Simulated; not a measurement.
## Collinear magnetic orders of LaCo2P2

Aim: find out whether LaCo2P2 carries moments, and which collinear order costs least.

Main program and level: unnamed code; PBEsol; plane-wave spin-polarised DFT, collinear, default PAW files, self-consistent single point.

**What experiment says.**

For LaCo2P2, tetragonal ThCr2Si2-type (polycrystalline, earlier study), “Co-existence of short- and long-range magnetic order in LaCo2P2” (2021, arxiv:2107.02560) quotes earlier work: moment (ordered moment per Co, perpendicular to [001]) 0.44 ± 0.03 μB [Literature value from an earlier neutron study; in-plane direction not resolved by powder …].

## Step 1: The starting structure

Symmetry: I4/mmm, No. 139, tetragonal system. The conventional cell has a = 3.800 Å, b = 3.800 Å, c = 11.014 Å, α = 90.00°, β = 90.00°, γ = 90.00°. Nearest to La lie 8 P at 3.15 Å and 8 Co at 3.35 Å. Co has 4 P at 2.20 Å and 4 Co at 2.69 Å and 4 La at 3.35 Å nearest. Nearest to P lie 4 Co at 2.20 Å and 4 La at 3.15 Å. Farther neighbours are not listed.

## Step 2: Order 1, typed as ferro ++

The density is converged from the given moments; the state reached depends on that start.

All moments start parallel, the simplest order.

Contents of input.yaml:

```yaml
crystal:
  lattice:
    - [-1.9001893235, 1.9001893235, 5.5070500327]
    - [1.9001893235, -1.9001893235, 5.5070500327]
    - [1.9001893235, 1.9001893235, -5.5070500327]
  atoms:
    - { symbol: La, position: [0.0, 0.0, 0.0] }
    - { symbol: Co, position: [0.75, 0.25, 0.5], spin: 2.0 }
    - { symbol: Co, position: [0.25, 0.75, 0.5], spin: 2.0 }
    - { symbol: P, position: [0.35034909, 0.35034909, 0.0] }
    - { symbol: P, position: [0.64965091, 0.64965091, 0.0] }
magnetization:
  spin_polarized: true
kpoints:
  mp_grid: { grid: [12, 12, 12] }
hamiltonian:
  xc: pbesol
scf:
  occupations: { method: fermi_dirac, width: 0.15 }
  lower_state_search: "off"
checkpoint:
  write: ground.run
  compress: false
  write_wavefunctions: false
  write_every: 100000
```

The run is started by

```
$ dft run input.yaml --threads 4 --pin off --max-ram 8192MiB --backend cpu --events-out ev --progress --plain --runs-dir out
```

Numbers of over 12 decimals in the logs are rounded to 6 here.

What it wrote:

```text
basis.fft_grid_basis auto: the FFT boxes are laid along the combinations [[1, 0, 1], [0, 1, 1], [0, 0, 1]] of the cell's own vectors, 3.800, 3.800 and 6.128 Å long. The dense box has 27×27×45 points. Along the cell's own vectors, as sized, it would have 45×45×45, 2.78 times as many. Of the 16 symmetry operations that the crystal satisfies within crystal.symmetry.tolerance (time reversal apart; of a slab, those that k [...]
band count auto-derived: 37 (N_el = 55.0; filled up to band 28; 36 by the electrons, moments and atoms)
Engine: dft, aarch64-unknown-linux-gnu
Pseudopotentials: kind: paw
Pseudopotential: La, paw, valence charge 11, recommended cutoff 420 eV (normal), La.paw
Pseudopotential: Co, paw, valence charge 17, recommended cutoff 420 eV (normal), Co.paw
Pseudopotential: P, paw, valence charge 5, recommended cutoff 420 eV (normal), P.paw
Functional definition: PBEsol
  exchange = pbesol_x
  correlation = pbesol_c
Crystal: 5 atoms, lattice volume = 79.538 Å³
Basis set: ecut = 420 eV, 1567 PW (Γ), FFT grids on a1+a3, a2+a3, a3
Bands: 37, of which v1, the nominal top of the filled ones, is band 28 counted from 1 (27 counted from 0)
Symmetry: 16 space group operations
Space group: I4/mmm (ITA 139), of the structure as read, at distance tolerance 4.3e-5 Å
Magnetic group: BNS 139.531 (UNI 1191), of the structure as read, at distance tolerance 4.3e-5 Å
k-points: 163 of 1728
Non-local potential: La, projectors of the file, l = 0: 3, l = 1: 2, l = 2: 2, l = 3: 3
Non-local potential: Co, projectors of the file, l = 0: 3, l = 1: 2, l = 2: 3, l = 3: 1
Non-local potential: P, projectors of the file, l = 0: 2, l = 1: 2, l = 2: 2
PAW form: soft (Blöchl's): semilocal exchange-correlation on the pseudo side does not see the compensation charge
PAW frozen core: La, regenerated for the run's functional, and the local potential with it (the file was generated under x = pbe(κ = 0.804, μ = 0.219515), c = pbe(β = 0.066725))
PAW frozen core: Co, regenerated for the run's functional, and the local potential with it (the file was generated under x = pbe(κ = 0.804, μ = 0.219515), c = pbe(β = 0.066725))
PAW frozen core: P, regenerated for the run's functional, and the local potential with it (the file was generated under x = pbe(κ = 0.804, μ = 0.219515), c = pbe(β = 0.066725))
PAW one-centre angular grid: La, 590 points (default); XC on 64 Gauss nodes
PAW one-centre angular grid: Co, 590 points (default); XC on 64 Gauss nodes
PAW one-centre angular grid: P, 110 points (default); XC on 64 Gauss nodes
Initial density: superposition of atomic densities (chi_scale 0.1, normalization cell, long waves kept (reshape's long-wave potential 0.01 eV rms))
Starting moments: Σ|m| = 4 μB on 2 of 5 sites
Initial wavefunctions: pseudopotential atomic-orbital guess
Functional: x = pbesol(κ = 0.804, μ = 0.123457), c = pbesol(β = 0.046)
SCF iter   1: F=—  HF=-17834.583544 eV  |F-HF|=—  |Δ(HF+E_count)|=         —  Δρ=1.45e-1 (↑1.45e-1 ↓8.43e-2)  dr2=3.88e1  dr2_m=8.50e-1  M=2.615 μB ∫|m|=3.047 μB  β_m=0.30  ethr=3.10e-3  ⟨swp⟩=5.1  Hψ=46733  notcnv=0
preconditioner: auto → Kerker (q_TF=auto, 2.566 Å⁻¹)  [metal: Δε(μ)=0.001 eV  Ē_g=7.348 eV  σ=0.150 eV  W_gap=0.00  n_scr=24 (ndim 8)  ℏωp=25.3 eV  f_vac=0.000  D(μ)=6.61/eV (n_scr^D=78)]
spin=Collinear: Kerker preconditioning applied to the charge; magnetization (m = ρ↑ − ρ↓) channel mixes plain (no charge-response kernel on spin).
SCF iter   2: F=—  HF=-17833.793327 eV  |F-HF|=—  |Δ(HF+E_count)|=   7.90e-1  Δρ=1.40e-1 (↑2.60e-2 ↓1.40e-1)  dr2=1.46e1  dr2_m=2.93e0  M=1.663 μB ∫|m|=1.817 μB  β_m=0.30  ethr=3.10e-3  ⟨swp⟩=3.5  Hψ=31732  notcnv=0
SCF iter   3: F=—  HF=-17832.575423 eV  |F-HF|=—  |Δ(HF+E_count)|=    1.22e0  Δρ=4.19e-2 (↑3.63e-2 ↓4.19e-2)  dr2=2.34e-1  dr2_m=1.04e0  M=1.755 μB ∫|m|=1.996 μB  β_m=0.30  ethr=3.10e-3  ⟨swp⟩=3.1  Hψ=26693  notcnv=0
SCF iter   4: F=—  HF=-17832.646857 eV  |F-HF|=—  |Δ(HF+E_count)|=   7.14e-2  Δρ=3.41e-2 (↑3.16e-2 ↓3.41e-2)  dr2=1.20e-1  dr2_m=7.51e-1  M=1.629 μB ∫|m|=1.860 μB  β_m=0.30  ethr=4.25e-4  ⟨swp⟩=2.1  Hψ=19590  notcnv=0
SCF iter   5: F=—  HF=-17832.735846 eV  |F-HF|=—  |Δ(HF+E_count)|=   8.90e-2  Δρ=3.16e-2 (↑2.28e-2 ↓3.16e-2)  dr2=7.40e-2  dr2_m=5.35e-1  M=1.536 μB ∫|m|=1.741 μB  β_m=0.30  ethr=2.17e-4  ⟨swp⟩=2.7  Hψ=24889  notcnv=0
SCF iter   6: F=—  HF=-17832.754964 eV  |F-HF|=—  |Δ(HF+E_count)|=   1.91e-2  Δρ=2.58e-2 (↑2.00e-2 ↓2.58e-2)  dr2=3.17e-2  dr2_m=3.81e-1  M=1.445 μB ∫|m|=1.642 μB  β_m=0.30  ethr=1.35e-4  ⟨swp⟩=2.3  Hψ=17798  notcnv=0
SCF iter   7: F=—  HF=-17832.776995 eV  |F-HF|=—  |Δ(HF+E_count)|=   2.20e-2  Δρ=2.29e-2 (↑2.29e-2 ↓1.54e-2)  dr2=3.90e-2  dr2_m=2.66e-1  M=1.370 μB ∫|m|=1.567 μB  β_m=0.30  ethr=5.76e-5  ⟨swp⟩=2.0  Hψ=19291  notcnv=0
SCF iter   8: F=—  HF=-17832.795646 eV  |F-HF|=—  |Δ(HF+E_count)|=   1.87e-2  Δρ=1.89e-2 (↑1.89e-2 ↓1.39e-2)  dr2=1.74e-2  dr2_m=1.96e-1  M=1.304 μB ∫|m|=1.488 μB  β_m=0.30  ethr=5.76e-5  ⟨swp⟩=1.2  Hψ=13449  notcnv=0
Mixer restart at iter 8: flushing history
spin-set hold released at iteration 8 (site moments contracting): the magnetisation degrees of freedom join the quasi-Newton model from the next iteration; the mixer history was flushed
SCF iter   9: F=—  HF=-17832.808000 eV  |F-HF|=—  |Δ(HF+E_count)|=   1.24e-2  Δρ=1.42e-2 (↑1.42e-2 ↓1.40e-2)  dr2=3.58e-4  dr2_m=1.45e-1  M=1.249 μB ∫|m|=1.419 μB  β_m=0.53  ethr=3.16e-5  ⟨swp⟩=1.5  Hψ=13822  notcnv=0
SCF iter  10: F=—  HF=-17832.882439 eV  |F-HF|=—  |Δ(HF+E_count)|=   7.44e-2  Δρ=2.22e-2 (↑2.22e-2 ↓8.30e-3)  dr2=5.74e-1  dr2_m=3.67e-2  M=1.032 μB ∫|m|=1.177 μB  β_m=0.65  ethr=6.51e-7  ⟨swp⟩=3.7  Hψ=36379  notcnv=0
SCF iter  11: F=—  HF=-17832.847077 eV  |F-HF|=—  |Δ(HF+E_count)|=   3.54e-2  Δρ=6.60e-3 (↑3.62e-3 ↓6.60e-3)  dr2=6.35e-2  dr2_m=2.30e-3  M=0.871 μB ∫|m|=0.959 μB  β_m=0.82  ethr=6.51e-7  ⟨swp⟩=3.7  Hψ=36807  notcnv=0
SCF iter  12: F=—  HF=-17832.846610 eV  |F-HF|=—  |Δ(HF+E_count)|=   4.67e-4  Δρ=4.17e-3 (↑2.14e-3 ↓4.17e-3)  dr2=2.50e-2  dr2_m=9.68e-4  M=0.822 μB ∫|m|=0.898 μB  β_m=0.91  ethr=6.51e-7  ⟨swp⟩=2.1  Hψ=22419  notcnv=0
SCF iter  13: F=—  HF=-17832.845603 eV  |F-HF|=—  |Δ(HF+E_count)|=   1.01e-3  Δρ=1.24e-3 (↑1.24e-3 ↓4.40e-4)  dr2=1.54e-3  dr2_m=2.12e-4  M=0.761 μB ∫|m|=0.828 μB  β_m=0.96  ethr=6.51e-7  ⟨swp⟩=2.8  Hψ=23361  notcnv=0
SCF iter  14: F=—  HF=-17832.845766 eV  |F-HF|=—  |Δ(HF+E_count)|=   1.63e-4  Δρ=8.25e-4 (↑8.25e-4 ↓2.79e-4)  dr2=7.31e-4  dr2_m=6.30e-5  M=0.728 μB ∫|m|=0.792 μB  β_m=0.82  ethr=6.51e-7  ⟨swp⟩=2.0  Hψ=16285  notcnv=0
SCF iter  15: F=—  HF=-17832.845757 eV  |F-HF|=—  |Δ(HF+E_count)|=   9.56e-6  Δρ=2.43e-4 (↑6.52e-5 ↓2.43e-4)  dr2=2.04e-5  dr2_m=1.68e-5  M=0.706 μB ∫|m|=0.766 μB  β_m=0.91  ethr=6.51e-7  ⟨swp⟩=1.8  Hψ=14868  notcnv=0
SCF iter  16: F=—  HF=-17832.845783 eV  |F-HF|=—  |Δ(HF+E_count)|=   2.64e-5  Δρ=1.10e-4 (↑3.04e-5 ↓1.10e-4)  dr2=5.35e-6  dr2_m=3.25e-6  M=0.694 μB ∫|m|=0.753 μB  β_m=0.96  ethr=3.72e-8  ⟨swp⟩=2.0  Hψ=19226  notcnv=0
SCF iter  17: F=—  HF=-17832.845786 eV  |F-HF|=—  |Δ(HF+E_count)|=   3.38e-6  Δρ=1.16e-5 (↑4.71e-6 ↓1.16e-5)  dr2=1.06e-7  dr2_m=3.49e-8  M=0.685 μB ∫|m|=0.743 μB  β_m=0.98  ethr=9.73e-9  ⟨swp⟩=2.0  Hψ=19438  notcnv=0
SCF iter  18: F=-17832.845786 eV  HF=-17832.845786 eV  |F-HF|=1.24e-8  |Δ(HF+E_count)|=   3.47e-8  Δρ=3.18e-6 (↑3.18e-6 ↓1.11e-6)  dr2=1.47e-8  dr2_m=1.19e-9  M=0.684 μB ∫|m|=0.742 μB  ethr=1.82e-10  ⟨swp⟩=3.1  Hψ=31115  notcnv=0
SCF 1 converged in 18 iterations: F = -17832.845786 eV  dr2 = 1.47e-8
  greatest PAW one-centre occupation: 1.001 electrons in one spin orbital (limit 2), on the Co atom at site 2 (counted from 0), in its partial waves of l = 1
SCF converged after 18 iterations
Magnetization: 0.6839 μB (27.8419 up, 27.1581 down)
Absolute magnetization: 0.7427 μB (∫|ρ↑−ρ↓|, with the PAW one-centre terms)
Spin contamination: 0.0284 ħ² per cell (⟨S²⟩ above its minimum at these occupations)
Per-site moments (μB) at R_I (Å): [(0.010175, 1.300405), (0.323437, 0.906779), (0.323437, 0.906779), (0.00483098, 0.906779), (0.00483098, 0.906779)]
Free energy (F): -17832.845786 eV
Harris-Foulkes:  -17832.845786 eV  (|F-HF|=1.24e-8)
Internal energy: -17832.531782 eV  (E = F + TS)
E sigma→0 (E₀):  -17832.688784 eV
Entropy (-TS):   -0.314005 eV (-62.801 meV/atom)
Fermi energy:    14.259382 eV
--- Per-component energies (eV) ---
  E_band       = -578.059527
  E_kinetic    = 1253.252692
  E_local      = -9144.861224  (includes V_loc(G=0)·N_el)
  E_nonlocal   = 1080.076355
  E_hartree    = 3990.062987
  E_xc         = -581.018741
  E_vxc        = -684.544861  (∫ρ·V_xc dr)
  E_paw        = -9406.343619  (= ΣΔE_a)
  E_vpaw       = -1062.095063  (= ΣTr[D̂ρ^β])
  E_aug_tail   = 0.000151  (compensation charges beyond the density's cutoff)
  E_ewald      = -5024.338922
  E_core_change = 0.638540  (= ΣΔE_core)
  E_smearing   = -0.314005  (= −TS)
  E_closure    = -0.000000  (closes the sum)
  Σ components = -17832.845786   (vs F -17832.845786, Δ=0.00e0)
```

It took 21 s on 4 threads of Arm Neoverse V2, shared host; peak memory 0.87 GiB; 81 s of CPU time.

Site moment by atom:

```csv
atom,site moment (μB)
La1,0.010
Co2,0.323
Co3,0.323
P4,0.005
P5,0.005
```

The run ends ferromagnetic, with moments up to 0.323 μB.

## Step 3: Order 2, typed as antiferro +−

Opposed moments come next; the k mesh has the same density, so that energies compare.

Edit input.yaml of step 2 so:

```diff
@@ -8,3 +8,3 @@
     - { symbol: Co, position: [0.75, 0.25, 0.5], spin: 2.0 }
-    - { symbol: Co, position: [0.25, 0.75, 0.5], spin: 2.0 }
+    - { symbol: Co, position: [0.25, 0.75, 0.5], spin: -2.0 }
     - { symbol: P, position: [0.35034909, 0.35034909, 0.0] }
@@ -25 +25,6 @@
   write_every: 100000
+output:
+  write_density: true
+  write_potential: true
+  elf: true
+  volumetric_format: npy
```

What it wrote:

```text
[...]
Crystal: 5 atoms, lattice volume = 79.538 Å³
Basis set: ecut = 420 eV, 1567 PW (Γ)
Bands: 37, of which v1, the nominal top of the filled ones, is band 28 counted from 1 (27 counted from 0)
Symmetry: 8 space group operations
[...]
k-points: 163 of 1728 (time reversal used)
[...]
Starting moments: Σ|m| = 4 μB on 2 of 5 sites
Starting magnetic order: antiferromagnet; an inversion exchanges its spin sublattices: spin-degenerate at every k-point
[...]
SCF iter   1: F=—  HF=-17834.763453 eV  |F-HF|=—  |Δ(HF+E_count)|=         —  Δρ=1.23e-1 (↑1.23e-1 ↓1.23e-1)  dr2=4.15e1  dr2_m=1.02e0  M=-0.000 μB ∫|m|=2.894 μB  β_m=0.30  ethr=3.10e-3  ⟨swp⟩=5.2  Hψ=46852  notcnv=0
[...]
SCF iter  26: F=-17832.842321 eV  HF=-17832.842321 eV  |F-HF|=1.16e-9  |Δ(HF+E_count)|=  8.22e-10  Δρ=8.79e-7 (↑5.93e-7 ↓8.79e-7)  dr2=1.31e-9  dr2_m=4.54e-11  M=-0.000 μB ∫|m|=0.000 μB  ethr=1.00e-12  ⟨swp⟩=1.7  Hψ=35354  notcnv=0
the search or the solves at the SCF's close seem to have found levels that the self-consistency loop had missed (the run counts 2). By its estimate they hold 9.94e-12 electrons. The energies and the density leave them out; if the run goes on with those levels, later outputs use occupations computed again with them
WARN: the starting moments were not kept: the SCF closed with an absolute magnetisation of 8.3e-5 μB, where they sum to 4 μB in size (2 sites). That is at most 0.1 of that sum. Measured as dr2_m measures the in/out step, that magnetisation stands 7.6e-9 eV from none, at or under the dr2_threshold of 1.0e-7 eV: it is no larger than a step whose dr2_m would equal this threshold. The system may hold no moment; this SCF  [...]
SCF 1 converged in 26 iterations: F = -17832.842321 eV  dr2 = 1.31e-9
[...]
SCF converged after 26 iterations
Magnetization: -0.0001 μB (27.5000 up, 27.5000 down)
Absolute magnetization: 0.0001 μB (∫|ρ↑−ρ↓|, with the PAW one-centre terms)
[...]
Per-site moments (μB) at R_I (Å): [(-1.2500773232886507e-6, 1.300405), (-3.725331808530388e-5, 0.906779), (-3.54654682310882e-5, 0.906779), (-5.994592210977224e-7, 0.906779), (-5.994592211334452e-7, 0.906779)]
Free energy (F): -17832.842321 eV
[...]
Internal energy: -17832.494375 eV  (E = F + TS)
E sigma→0 (E₀):  -17832.668348 eV
Entropy (-TS):   -0.347946 eV (-69.589 meV/atom)
Fermi energy:    14.268232 eV
[...]
--- Band table (eV; the first three rows and the last of 326) ---
  k-point 0 ↑: bands = [... 24 lower, 13.2773, 13.2773, 13.5379, 13.9556, 15.8014, 15.8014, 16.2088, 16.3194, ... 5 higher]
  k-point 1 ↑: bands = [... 24 lower, 13.1748, 13.1836, 13.6302, 14.0381, 15.3625, 15.8877, 16.3227, 16.3710, ... 5 higher]
  k-point 2 ↑: bands = [... 24 lower, 12.9320, 12.9864, 13.8582, 14.1489, 14.6856, 16.0891, 16.3574, 16.5261, ... 5 higher]
  k-point 162 ↓: bands = [... 24 lower, 13.5833, 13.5833, 13.9555, 14.3443, 14.6397, 15.9590, 16.2733, 16.2733, ... 5 higher]
```

Wall time 63 s (4 threads); peak memory 0.95 GiB; 4.1 min of CPU time.

The site moment vanishes on all atoms.

The run ends non-magnetic by the rule used here (no moment over 0.15 μB; the largest is 0.000), 0.693 meV an atom above the first run in free energy.

Valence density in the ac plane of the conventional cell at fractional y = 0.000, with atoms of La and Co and P within 0.2 Å of it. It is the smooth field of the valence electrons, not physical close to the nuclei.

Ten steps, logarithmic in the rise over the least value, from '0' (0 e/Å³) to '9' (38 e/Å³), each cell a mean:
```
33321000001333
32210000000123
11000000000001
00000011100000
00001355421000
00013699852100
11113589742111
11221233221221
01111000011210
11110000000111
11000000000011
00000000000000
00000000000000
11100000000111
11110000001111
01211111111210
11212355422221
11113699852111
00012589741000
00001233210000
00000000000000
21100000000011
33210000001233
33321000002333
```
Columns run along a (3.8 Å), rows up along c (11.0 Å), edges of the conventional cell, whose origin can differ from the input's. Atoms in or near the plane, at fractional coordinates: La at (0.00, 0.00), Co at (0.50, 0.75), Co at (0.50, 0.25), P at (0.00, 0.35), P at (0.00, 0.65).

ELF in the ac plane of the conventional cell at fractional y = 0.000, with atoms of La and Co and P within 0.2 Å of it. It is the smooth field of the valence electrons, not physical close to the nuclei.

Ten even steps from '_' (0.02) to '@' (0.92), each cell a mean:
```
::++%%%%++::......::##%%##==
%%%%##++::....::....--**%%%%
==--::....::::--::......--==
____....::::::::::::......__
..::::....::====--::....::::
====--::::++@@@@%%==..::====
++****==::==##%%**--::++****
..--####==::::--::--++##++..
__..**%%**==::::--++##%%==__
**##%%%%**==--::--++##%%%%**
%%####++--::....::::==**##%%
====--::......__....::::--==
++++==--::..........::==++++
%%%%%%**++--::::::--++##%%%%
--++##%%**==------++##%%**==
__..**%%**--::::::==##%%==__
::==##**----====--::==##**--
****++--::++@@@@%%==::==****
----::..::==%%%%**--..::----
..........::::--::..........
........::::::::::::........
****==::....::::::....--++**
##%%%%##--........::++##%%##
..--%%%%**::____..--##%%**::
```
Columns run along a (3.8 Å), rows up along c (11.0 Å), edges of the conventional cell, whose origin can differ from the input's. Atoms in or near the plane, at fractional coordinates: La at (0.00, 0.00), Co at (0.50, 0.75), Co at (0.50, 0.25), P at (0.00, 0.35), P at (0.00, 0.65).

## Step 4: Run 3 (antiferro q=(1/2,1/2,1/2) +−−+)

Wavevectors q are in fractions of the reciprocal vectors of the first cell as typed.

This order needs a doubled cell of 10 atoms.

input.yaml, the sections that differ from step 3:

```yaml
crystal:
  lattice:
    - [-3.800378647, 3.800378647, 11.0141000654]
    - [0.0, 0.0, 11.0141000654]
    - [0.0, 3.800378647, 0.0]
  atoms:
    - { symbol: La, position: [0.0, 0.0, 0.0] }
    - { symbol: La, position: [0.5, 0.0, 0.0] }
    - { symbol: Co, position: [0.0, 0.25, 0.5], spin: 2.0 }
    - { symbol: Co, position: [0.5, 0.25, 0.5], spin: -2.0 }
    - { symbol: Co, position: [0.5, 0.75, 0.5], spin: -2.0 }
    - { symbol: Co, position: [0.0, 0.75, 0.5], spin: 2.0 }
    - { symbol: P, position: [0.0, 0.35034909, 0.0] }
    - { symbol: P, position: [0.5, 0.35034909, 0.0] }
    - { symbol: P, position: [0.0, 0.64965091, 0.0] }
    - { symbol: P, position: [0.5, 0.64965091, 0.0] }
kpoints:
  mp_grid: { grid: [6, 12, 12] }
# magnetization, hamiltonian, scf, checkpoint: as in step 3
# output: removed
```

What it wrote:

```text
[...]
Crystal: 10 atoms, lattice volume = 159.075 Å³
Basis set: ecut = 420 eV, 3109 PW (Γ)
Bands: 74, of which v1, the nominal top of the filled ones, is band 55 counted from 1 (54 counted from 0)
Symmetry: 16 space group operations
[...]
k-points: 100 of 864
[...]
Starting moments: Σ|m| = 8 μB on 4 of 10 sites
[...]
Free energy (F): -35665.684636 eV
[...]
Internal energy: -35664.988744 eV  (E = F + TS)
E sigma→0 (E₀):  -35665.336690 eV
Entropy (-TS):   -0.695892 eV (-69.589 meV/atom)
Fermi energy:    14.268231 eV
[...]
[key lines of the parts left out:]
SCF converged after 19 iterations
Magnetization: 0.0000 μB (55.0000 up, 55.0000 down)
```

The job ended after 33 s (4 threads; peak memory 1.7 GiB).

The site moment vanishes on all atoms.

The run ends non-magnetic by the rule used here (no moment over 0.15 μB; the largest is 0.000), 0.694 meV an atom above the first run in free energy.

(Continued in part 2 of 2.)

[Logs and program files are shortened in this print: banners, set-up blocks, solver, clock and traceback lines can be left out without a mark of their own.]

[Logs are printed without paths, hosts, clocks, repeated set-up lines and the standing remarks that a program may print on its own settings, such as how far it seeks lower states.]

[Hosts, paths, dates, database ids (printed as entryN), source tags and the programs' standing remarks are cut or masked in the printed files.]

[Where a cell is said to come from a database of computed structures, the database is the Materials Project.]
